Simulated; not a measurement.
# AlN (F-43m): phonon inputs changed

Wanted: the effect of changed and faulty phonon settings on AlN (F-43m).

Method: DFT LDA, scalar-relativistic, plane waves, PAW.

### Step 1. Starting point

The structure is cubic, space group F-43m (No. 216). The conventional cell has a = 4.342 Å, b = 4.342 Å, c = 4.342 Å, α = 90.00°, β = 90.00°, γ = 90.00°. Al has 4 N at 1.88 Å nearest. N has 4 Al at 1.88 Å nearest. Farther neighbours and most contacts between anions are not listed.

### Step 2. Modes at Γ

The cell comes from relaxations at this level that are not shown. The zone centre comes first: it holds the modes that light can see, as far as symmetry allows. The response to a homogeneous field gives the Born charges and the dielectric tensor, and its change with displacement the Raman tensors.

File input.yaml:

```yaml
crystal:
  lattice:
    - [0.0, 2.1711276015, 2.1711276015]
    - [2.1711276015, 0.0, 2.1711276015]
    - [2.1711276015, 2.1711276015, 0.0]
  atoms:
    - { symbol: Al, position: [0.0, 0.0, 0.0] }
    - { symbol: "N", position: [0.75, 0.75, 0.75] }
kpoints:
  mp_grid: { grid: [8, 8, 8] }
hamiltonian:
  xc: lda
scf:
  occupations: { method: fixed }
output:
  eigenvalues: true
phonons:
  method: dfpt
  dielectric: true
  rigid_motions: translations
  raman: true
```

Command:

```
> dft run input.yaml --threads 4 --pin off --max-ram 7168MiB --backend cpu --events-out ev --progress --plain --runs-dir out
```

Numbers of over 12 decimals in the logs are rounded to 6 here.

Output:

```text
Engine: dft, aarch64-unknown-linux-gnu
Pseudopotentials: kind: paw
Pseudopotential: Al, paw, valence charge 3, recommended cutoff 420 eV (normal), Al.paw
Pseudopotential: N, paw, valence charge 5, recommended cutoff 420 eV (normal), N.paw
Functional definition: SPW92
  exchange = slater_x
  correlation = pw_c
Crystal: 2 atoms, lattice volume = 20.469 Å³
Basis set: ecut = 420 eV, 411 PW (Γ), exchange–correlation on 48×48×48 points (8 copies of the dense FFT grid, shifted against one another)
Bands: 8, of which v1, the nominal top of the filled ones, is band 4 counted from 1 (3 counted from 0)
Symmetry: 24 space group operations
k-points: 95 of 512 (irreducible under 4 space group operations, time reversal used)
Non-local potential: Al, projectors of the file, l = 0: 2, l = 1: 2, l = 2: 1
Non-local potential: N, projectors of the file, l = 0: 2, l = 1: 2, l = 2: 1
PAW form: soft (Blöchl's): semilocal exchange-correlation on the pseudo side does not see the compensation charge
PAW frozen core: Al, regenerated for the run's functional, and the local potential with it (the file was generated under x = pbe(κ = 0.804, μ = 0.219515), c = pbe(β = 0.066725))
PAW frozen core: N, regenerated for the run's functional, and the local potential with it (the file was generated under x = pbe(κ = 0.804, μ = 0.219515), c = pbe(β = 0.066725))
PAW one-centre angular grid: Al, 110 points (default); XC on 64 Gauss nodes
PAW one-centre angular grid: N, 110 points (default); XC on 64 Gauss nodes
Initial density: superposition of atomic densities (neutral atoms: chi_scale 0, normalization atom), corrected by the library's trained network
Initial wavefunctions: pseudopotential atomic-orbital guess
Functional: x = slater, c = lda
SCF iter   1: F=—  HF=-889.817344 eV  |F-HF|=—  |Δ(HF+E_count)|=         —  Δρ=8.92e-3  dr2=1.84e-2  ethr=1.77e-3  ⟨swp⟩=4.7  Hψ=5077  notcnv=0  defer=11
preconditioner: auto → none  [insulator: Δε(μ)=3.117 eV  Ē_g=15.319 eV  n_scr=0 (ndim 8)  ℏωp=23.2 eV  f_vac=0.000  ε∞_Penn≈3.3]
SCF iter   2: F=—  HF=-889.812513 eV  |F-HF|=—  |Δ(HF+E_count)|=   4.83e-3  Δρ=4.81e-3  dr2=2.62e-3  ethr=2.30e-4  ⟨swp⟩=2.4  Hψ=1804  notcnv=0  defer=188
SCF iter   3: F=—  HF=-889.811664 eV  |F-HF|=—  |Δ(HF+E_count)|=   8.50e-4  Δρ=1.50e-3  dr2=1.79e-4  ethr=3.27e-5  ⟨swp⟩=2.6  Hψ=1265  notcnv=0  defer=173
SCF iter   4: F=—  HF=-889.811580 eV  |F-HF|=—  |Δ(HF+E_count)|=   8.37e-5  Δρ=1.09e-4  dr2=9.44e-7  ethr=2.24e-6  ⟨swp⟩=2.9  Hψ=1164  notcnv=0  defer=144
SCF iter   5: F=—  HF=-889.811579 eV  |F-HF|=—  |Δ(HF+E_count)|=   5.38e-7  Δρ=5.41e-6  dr2=2.34e-9  ethr=1.18e-8  ⟨swp⟩=2.0  Hψ=866  notcnv=0
SCF iter   6: F=-889.811579 eV  HF=-889.811579 eV  |F-HF|=5.00e-12  |Δ(HF+E_count)|=  9.65e-10  Δρ=4.60e-7  dr2=1.17e-11  ethr=1.25e-12  ⟨swp⟩=6.9  Hψ=4228  notcnv=0
SCF 1 converged in 6 iterations: F = -889.811579 eV  dr2 = 1.17e-11
  greatest PAW one-centre occupation: 0.782 electrons in one spin orbital (limit 2), on the N atom at site 1 (counted from 0), in its partial waves of l = 0
DFPT response loops at Γ: preconditioner auto → none (the input reference at scf.mixing.eps_inf says where Resta's filter doesn't serve); β = 0.50; Broyden in place of MSR1
── the response to a field inside a basis, on 10×10×10 k-points: an SCF that follows is theirs, and a resumed run solves both again ──
Bands: 5, of which v1, the nominal top of the filled ones, is band 4 counted from 1 (3 counted from 0)
k-points: 110
Initial density: handed on by an earlier stage of this run
Initial wavefunctions: pseudopotential atomic-orbital guess (no wavefunctions were taken with the density)
Eigensolver: Dense (110 Hₖ)
SCF iter   1: F=—  HF=-889.816832 eV  |F-HF|=—  |Δ(HF+E_count)|=         —  Δρ=7.59e-4  dr2=1.56e-5  ethr=1.00e-1
preconditioner: auto → none  [insulator: Δε(μ)=3.439 eV  Ē_g=11.398 eV  n_scr=0 (ndim 8)  ℏωp=23.2 eV  f_vac=0.000  ε∞_Penn≈5.1]
SCF iter   2: F=—  HF=-889.816833 eV  |F-HF|=—  |Δ(HF+E_count)|=   9.49e-7  Δρ=3.63e-4  dr2=4.48e-6  ethr=1.95e-7
SCF iter   3: F=—  HF=-889.816834 eV  |F-HF|=—  |Δ(HF+E_count)|=   1.41e-6  Δρ=1.30e-4  dr2=1.90e-6  ethr=5.59e-8
SCF iter   4: F=—  HF=-889.816834 eV  |F-HF|=—  |Δ(HF+E_count)|=   4.93e-7  Δρ=1.10e-5  dr2=6.80e-9  ethr=2.37e-8
SCF iter   5: F=-889.816834 eV  HF=-889.816834 eV  |F-HF|=1.14e-13  |Δ(HF+E_count)|=  6.81e-10  Δρ=1.74e-7  dr2=1.82e-12  ethr=8.50e-11
SCF 1 converged in 5 iterations: F = -889.816834 eV  dr2 = 1.82e-12
DFPT response loops at Γ: mixed as the last ones told, above
DFPT response loops at Γ: mixed as the last ones told, above
SCF converged after 6 iterations
Free energy (F): -889.811579 eV
Harris-Foulkes:  -889.811579 eV  (|F-HF|=5.00e-12)
Internal energy: -889.811579 eV  (E = F + TS)
E sigma→0 (E₀):  -889.811579 eV
Fermi energy:    6.862142 eV
--- Per-component energies (eV) ---
  E_band       = 14.570665
  E_kinetic    = 159.559148
  E_local      = -221.803080  (includes V_loc(G=0)·N_el)
  E_nonlocal   = 57.685007
  E_hartree    = 75.840582
  E_xc         = -100.757926
  E_vxc        = -107.781767  (∫ρ·V_xc dr)
  E_paw        = -562.109952  (= ΣΔE_a)
  E_vpaw       = -24.769880  (= ΣTr[D̂ρ^β])
  E_aug_tail   = 0.000090  (compensation charges beyond the density's cutoff)
  E_ewald      = -298.361208
  E_core_change = 0.135761  (= ΣΔE_core)
  E_smearing   = -0.000000  (= −TS)
  E_closure    = -0.000000  (closes the sum)
  Σ components = -889.811579   (vs F -889.811579, Δ=0.00e0)
--- Band table (eV; the first three rows and the last of 95) ---
  k-point 0: bands = ["-8.0566", "6.8621", "6.8621", "6.8621", "11.2501", "19.3951", "19.3951", "19.3951"]
  k-point 1: bands = ["-7.8200", "5.6892", "6.7833", "6.7833", "12.1644", "18.8295", "19.5663", "19.5663"]
  k-point 2: bands = ["-7.1674", "3.5793", "6.6045", "6.6045", "13.4410", "17.8314", "19.1411", "19.1411"]
  k-point 94: bands = ["-5.1507", "3.0285", "3.3331", "4.1063", "12.8668", "18.2020", "18.8665", "19.0893"]
--- Phonons (Γ-DFPT): 2 representative perturbations + reference, on 95 of 512 k-points (Σ response iterations 6) ---
  k mesh reduced under 4 symmetry operations, with k and −k counted as one. Each operation leaves every solved perturbation unchanged. A smaller set is not considered because the run solves the response to a homogeneous field
  ASR residual: 1.306e-4 → 0.000e0 eV/Å²; symmetrization residual: 1.289e-6 eV/Å²
  ASR residual per site (eV/Å²): 5.44e-5 1.31e-4
  Γ frequencies (cm⁻¹): 0.00 0.00 0.00 664.15 664.15 664.15
  ε∞ (high-frequency dielectric tensor):
        4.537986    -0.000000     0.000000
       -0.000000     4.537986     0.000000
        0.000000     0.000000     4.537986
  ε⁰ (static dielectric tensor: ions relaxed, cell fixed):
        8.366996    -0.000000     0.000000
       -0.000000     8.366996    -0.000000
        0.000000    -0.000000     8.366996
  ε⁰ − ε∞ (ionic part):
        3.829010    -0.000000     0.000000
       -0.000000     3.829010    -0.000000
        0.000000    -0.000000     3.829010
  softest optical mode at Γ: 664.15 cm⁻¹; the repairs (sum rule, projections) moved no ω² at Γ by more than (1.64 cm⁻¹)²
  Born effective charges Z* (e; rows j = field, columns β = displacement):
    site 0:
         2.54516    0.00000    0.00000
        -0.00000    2.54516    0.00000
        -0.00000    0.00000    2.54516
    site 1:
        -2.54516   -0.00000   -0.00000
         0.00000   -2.54516   -0.00000
         0.00000   -0.00000   -2.54516
  Z* charge neutrality: 1.342e-3 e pre-enforcement
  solved inside a basis spanned on kpoints, on 10×10×10 k-points transformed towards the longest dipole: ε∞ is read to err by 1.2e-2, Z* by 9.4e-3 e (field_mesh: kpoints solves on kpoints); Z* is corrected for what the basis lacks
  Raman tensors (in the event stream and the table raman_tensors.tsv): an entry may err by 5.3e-4 Å², one of the second-order susceptibility by 2.8e-3 pm/V (basis, points and sum rule); their sum over the sites missed zero by 1.233e-5 Å² ahead of its enforcement
  optical modes at Γ without the LO–TO term, one row a degenerate level:
      ω (cm⁻¹)  modes    IR ((D/Å)²/amu)  static Raman (Å⁴/amu)  depolarisation
        664.15      3            48.6255                16.1412           0.750
  optical modes at Γ + LO–TO along q̂ = [1.0000, 0.0000, 0.0000]:
      ω (cm⁻¹)  modes    IR ((D/Å)²/amu)  static Raman (Å⁴/amu)  depolarisation
        664.15      2            32.4170                10.7608           0.750
        901.82      1            16.2085                 4.9392           0.750
  optical modes at Γ + LO–TO along q̂ = [0.0000, 1.0000, 0.0000]:
      ω (cm⁻¹)  modes    IR ((D/Å)²/amu)  static Raman (Å⁴/amu)  depolarisation
        664.15      2            32.4170                10.7608           0.750
        901.82      1            16.2085                 4.9392           0.750
  optical modes at Γ + LO–TO along q̂ = [0.0000, 0.0000, 1.0000]:
      ω (cm⁻¹)  modes    IR ((D/Å)²/amu)  static Raman (Å⁴/amu)  depolarisation
        664.15      2            32.4170                10.7608           0.750
        901.82      1            16.2085                 4.9392           0.750
```

The job ended after 31 s (4 threads of Arm Neoverse N1, shared host; peak memory 0.55 GiB; 1.9 min of CPU time).

This step gave:

- gap on the k-mesh: 3.252 eV
- volume per atom: 10.23 Å³
- sum-rule residual before enforcement: 1.31e-4 eV/Å²
- miss of the charge sum rule: 0.001342 e
- estimated error of the dielectric tensor: 0.01201
- estimated error of the Born charges: 0.009401 e
- point group: -43m
- highest optical mode at the zone centre (no LO-TO term): 664.1 cm⁻¹
- lowest optical zone-centre mode: 664.1 cm⁻¹
- mean high-frequency dielectric constant: 4.538
- largest Born charge (third of the trace): 2.545 e
- mean static dielectric constant: 8.367
- top of the zone-centre spectrum with the field: 901.8 cm⁻¹

Without the LO-TO term. Patterns of degenerate modes are one choice out of their space. Modes at Γ, with each element's share of the kinetic energy:

| mode | frequency (cm⁻¹) | symmetry | Al % | N % |
| --- | --- | --- | --- | --- |
| 1 | 0.0 | acoustic | 66 | 34 |
| 2 | 0.0 | acoustic | 66 | 34 |
| 3 | 0.0 | acoustic | 66 | 34 |
| 4 | 664.1 | T2 | 34 | 66 |
| 5 | 664.1 | T2 | 34 | 66 |
| 6 | 664.1 | T2 | 34 | 66 |

Displacements in mode 5 (664.1 cm⁻¹), the largest set to 1:
```
Al1 -0.52  0.00  0.00
N2   1.00  0.00  0.00
```

Before it was imposed, the acoustic sum rule was missed by 1.3e-4 eV/Å² and the charge sum rule by 0.0013 e. Small misses are needed for a sound result but don't prove that mesh and cutoff are converged. The lowest optical mode is real, 664 cm⁻¹.

### Step 3. The dispersion

Stability and thermal properties need the whole zone. Linear response on a 4×4×4 q mesh gives force constants as far as a supercell of that size would, and the tensors from the zone-centre run are typed in so that the long-range dipole term is interpolated apart.

input.yaml, the sections that differ from step 2:

```yaml
phonons:
  method: dfpt
  qmesh: [4, 4, 4]
  temperatures: { t_max: 1000, t_step: 50 }
  qpath:
    path:
      - [[0.0, 0.0, 0.0], [-0.5, -0.5, 0.0], [-0.375, -0.375, 0.25]]
      - [[-0.375, 0.0, 0.375], [0.0, 0.0, 0.0], [0.0, 0.0, 0.5], [-0.5, -0.25, 0.25], [-0.5, -0.5, 0.0]]
    npoints: 10
  non_analytic_term:
    high_frequency_dielectric_tensor: [[4.538, 0.0, 0.0], [0.0, 4.538, 0.0], [0.0, 0.0, 4.538]]
    born_effective_charges:
      - { species: Al, tensor: [[2.5452, 0.0, 0.0], [0.0, 2.5452, 0.0], [0.0, 0.0, 2.5452]] }
      - { species: "N", tensor: [[-2.5452, 0.0, 0.0], [0.0, -2.5452, 0.0], [0.0, 0.0, -2.5452]] }
    source: "zone-centre run at this cell"
# crystal, kpoints, hamiltonian, scf, output: as in step 2
```

Output:

```text
Warning: phonons: the dynamical matrix that this run interpolates holds no multipole term above the dipole-dipole one, and a site of this crystal is no centre of inversion, so its interpolated transverse optical and acoustic branches and sound speeds can stay off near Gamma, and the density of states and the thermodynamics with them. What a run solves at a wave vector of phonons.qpoints, Gamma apart, where the deck admits one, is free of this, and under fd what a larger phonons.supercell samples
[...]
Crystal: 2 atoms, lattice volume = 20.469 Å³
Basis set: ecut = 420 eV, 411 PW (Γ), exchange–correlation on 48×48×48 points (8 copies of the dense FFT grid, shifted against one another)
Bands: 8, of which v1, the nominal top of the filled ones, is band 4 counted from 1 (3 counted from 0)
Symmetry: 24 space group operations
k-points: 29 of 512 (time reversal used)
[...]
SCF iter   1: F=—  HF=-889.817345 eV  |F-HF|=—  |Δ(HF+E_count)|=         —  Δρ=8.92e-3  dr2=1.84e-2  ethr=1.77e-3  ⟨swp⟩=4.6  Hψ=1551  notcnv=0  defer=4
[...]
SCF iter   7: F=-889.811579 eV  HF=-889.811579 eV  |F-HF|=2.27e-13  |Δ(HF+E_count)|=  4.77e-12  Δρ=5.00e-8  dr2=3.15e-13  ethr=1.00e-12  ⟨swp⟩=5.1  Hψ=1121  notcnv=0
SCF 1 converged in 7 iterations: F = -889.811579 eV  dr2 = 3.15e-13
[...]
NSCF: frozen V_eff on 29 k-points
[...]
DFPT response loops at q = (0, 0, 0) (fractional): preconditioner auto → none (the input reference at scf.mixing.eps_inf says where Resta's filter doesn't serve); β = 0.50; Broyden in place of MSR1
[...]
SCF converged after 7 iterations
Free energy (F): -889.811579 eV
[...]
Internal energy: -889.811579 eV  (E = F + TS)
E sigma→0 (E₀):  -889.811579 eV
Fermi energy:    6.862143 eV
[...]
--- Band table (eV; the first three rows and the last of 29) ---
[...]
--- Phonons (Γ-DFPT): 2 representative perturbations + reference (Σ response iterations 6) ---
  ASR residual: 4.599e-5 → 0.000e0 eV/Å²; symmetrization residual: 1.139e-6 eV/Å²
  ASR residual per site (eV/Å²): 2.29e-6 4.60e-5
  Γ frequencies (cm⁻¹): 0.00 0.00 0.00 664.15 664.15 664.15
--- Phonons (arbitrary-q DFPT): 8 irreducible q on the 4×4×4 mesh ---
  q = [0.0000, 0.0000, 0.0000] (star 1, of the zone-centre solve; hermiticity 1.52e-7, symmetrization 3.33e-15): -0.00 -0.00 -0.00 664.15 664.15 664.15
  q = [0.0000, 0.0000, 0.2500] (star 8, 2 solved perturbations on 288 of 512 k-point pairs; hermiticity 8.68e-8, symmetrization 3.39e-15): 163.96 163.96 369.33 660.03 660.03 843.64
[...]
q = [0.0000, 0.2500, 0.2500] (star 6, 4 solved perturbations in 528 linear systems a pass and spin channel, the states on 164 of 512 k-point pairs; hermiticity 8.14e-8, symmetrization 7.84e-15): 247.29 247.29 351.38 668.11 668.11 845.46
[...]
sum rule: each row above includes the acoustic sum rule's correction from the zone centre's row sums; it moved no ω² by more than (0.94 cm⁻¹)²
  mesh force constants: q→R imaginary residual 3.64e-18; ASR residual 4.599e-5 → 0.000e0 eV/Å²; symmetrization residual 1.066e-14 eV/Å²
  interpolated dispersion: 63 rows × 6 modes
  density of states and harmonic sums: on the 24×24×24 q-mesh, interpolated from the force constants of a 4×4×4 supercell (with the dipole–dipole term of supplied tensors)
  largest difference from the sums on the solved wave vectors: F 7.25e-3 eV, S 1.14e-5 and C_V 3.94e-6 eV/K
  zero-point energy: 0.195956 eV/cell   skipped modes (ω ≤ 0): 3   left out of the sums: 3.62e-5 of the cell's modes: C_V's classical limit lies that fraction below 3 k_B per atom; for a crystal, a wire or a layer, F and S can be off by more, and a phonons.interpolated_qmesh denser along its periods is the remedy for the sampling
```

Run time: 28 s. Hardware: 4 threads; peak memory 0.47 GiB; 1.7 min of CPU time.

Numbers from this step:

```yaml
sum_rule_residual_before_enforcement: 4.60e-5 eV/Å²
lowest_frequency_on_the_path: 0 cm⁻¹
highest_frequency_on_the_path_or_at_a_solved_wavevector: 901.8 cm⁻¹
mean_frequency: 526.8 cm⁻¹
debye_temperature_second_moment: 1045 K
logarithmic_mean_frequency: 481.3 cm⁻¹
lowest_mode_on_the_q_mesh_acoustic_modes_at_gamma_apart: 164.0 cm⁻¹
zero_point_energy_per_atom: 97.98 meV
heat_capacity_at_300_k: 15.04 J/(mol atoms K)
vibrational_entropy_at_300_k: 10.17 J/(mol atoms K)
edges_of_the_widest_gap_between_branches_on_path_and_mesh: 590.9, 652.3 cm⁻¹
```

Frequencies (cm⁻¹) solved at each irreducible wavevector; negative means imaginary. Frequencies by wavevector, by row:

| q in reciprocal lattice units | star | mode 1 | mode 2 | mode 3 | mode 4 | mode 5 | mode 6 |
| --- | --- | --- | --- | --- | --- | --- | --- |
| 0 0 0 | 1 | 0 | 0 | 0 | 664.1 | 664.1 | 664.1 |
| 0 0 0.25 | 8 | 164 | 164 | 369.3 | 660 | 660 | 843.6 |
| 0 0 -0.5 | 4 | 226.6 | 226.6 | 583.3 | 654.5 | 654.5 | 733.1 |
| 0 0.25 0.25 | 6 | 247.3 | 247.3 | 351.4 | 668.1 | 668.1 | 845.5 |
| 0 0.25 -0.5 | 24 | 294.5 | 364.4 | 511.1 | 661.3 | 682.4 | 744.3 |
| 0 0.25 -0.25 | 12 | 240.2 | 363.1 | 459.3 | 652.5 | 688.9 | 770 |
| 0 -0.5 -0.5 | 3 | 337.9 | 337.9 | 590.9 | 667.8 | 667.8 | 718.5 |
| 0.25 -0.5 -0.25 | 6 | 373 | 419.2 | 511.6 | 661.1 | 672.7 | 724.4 |

Symmetry leaves 8 wavevectors to solve. The lowest mode among them, the acoustic zeros apart, lies at q = (0, 0, 0.25) and is real, 164 cm⁻¹.

(Continued in part 2 of 3.)

[Logs are printed without paths, hosts, clocks, repeated set-up lines and the standing remarks that a program may print on its own settings, such as how far it seeks lower states.]

[Hosts, paths, dates, database ids (printed as entryN), source tags and the programs' standing remarks are cut or masked in the printed files.]
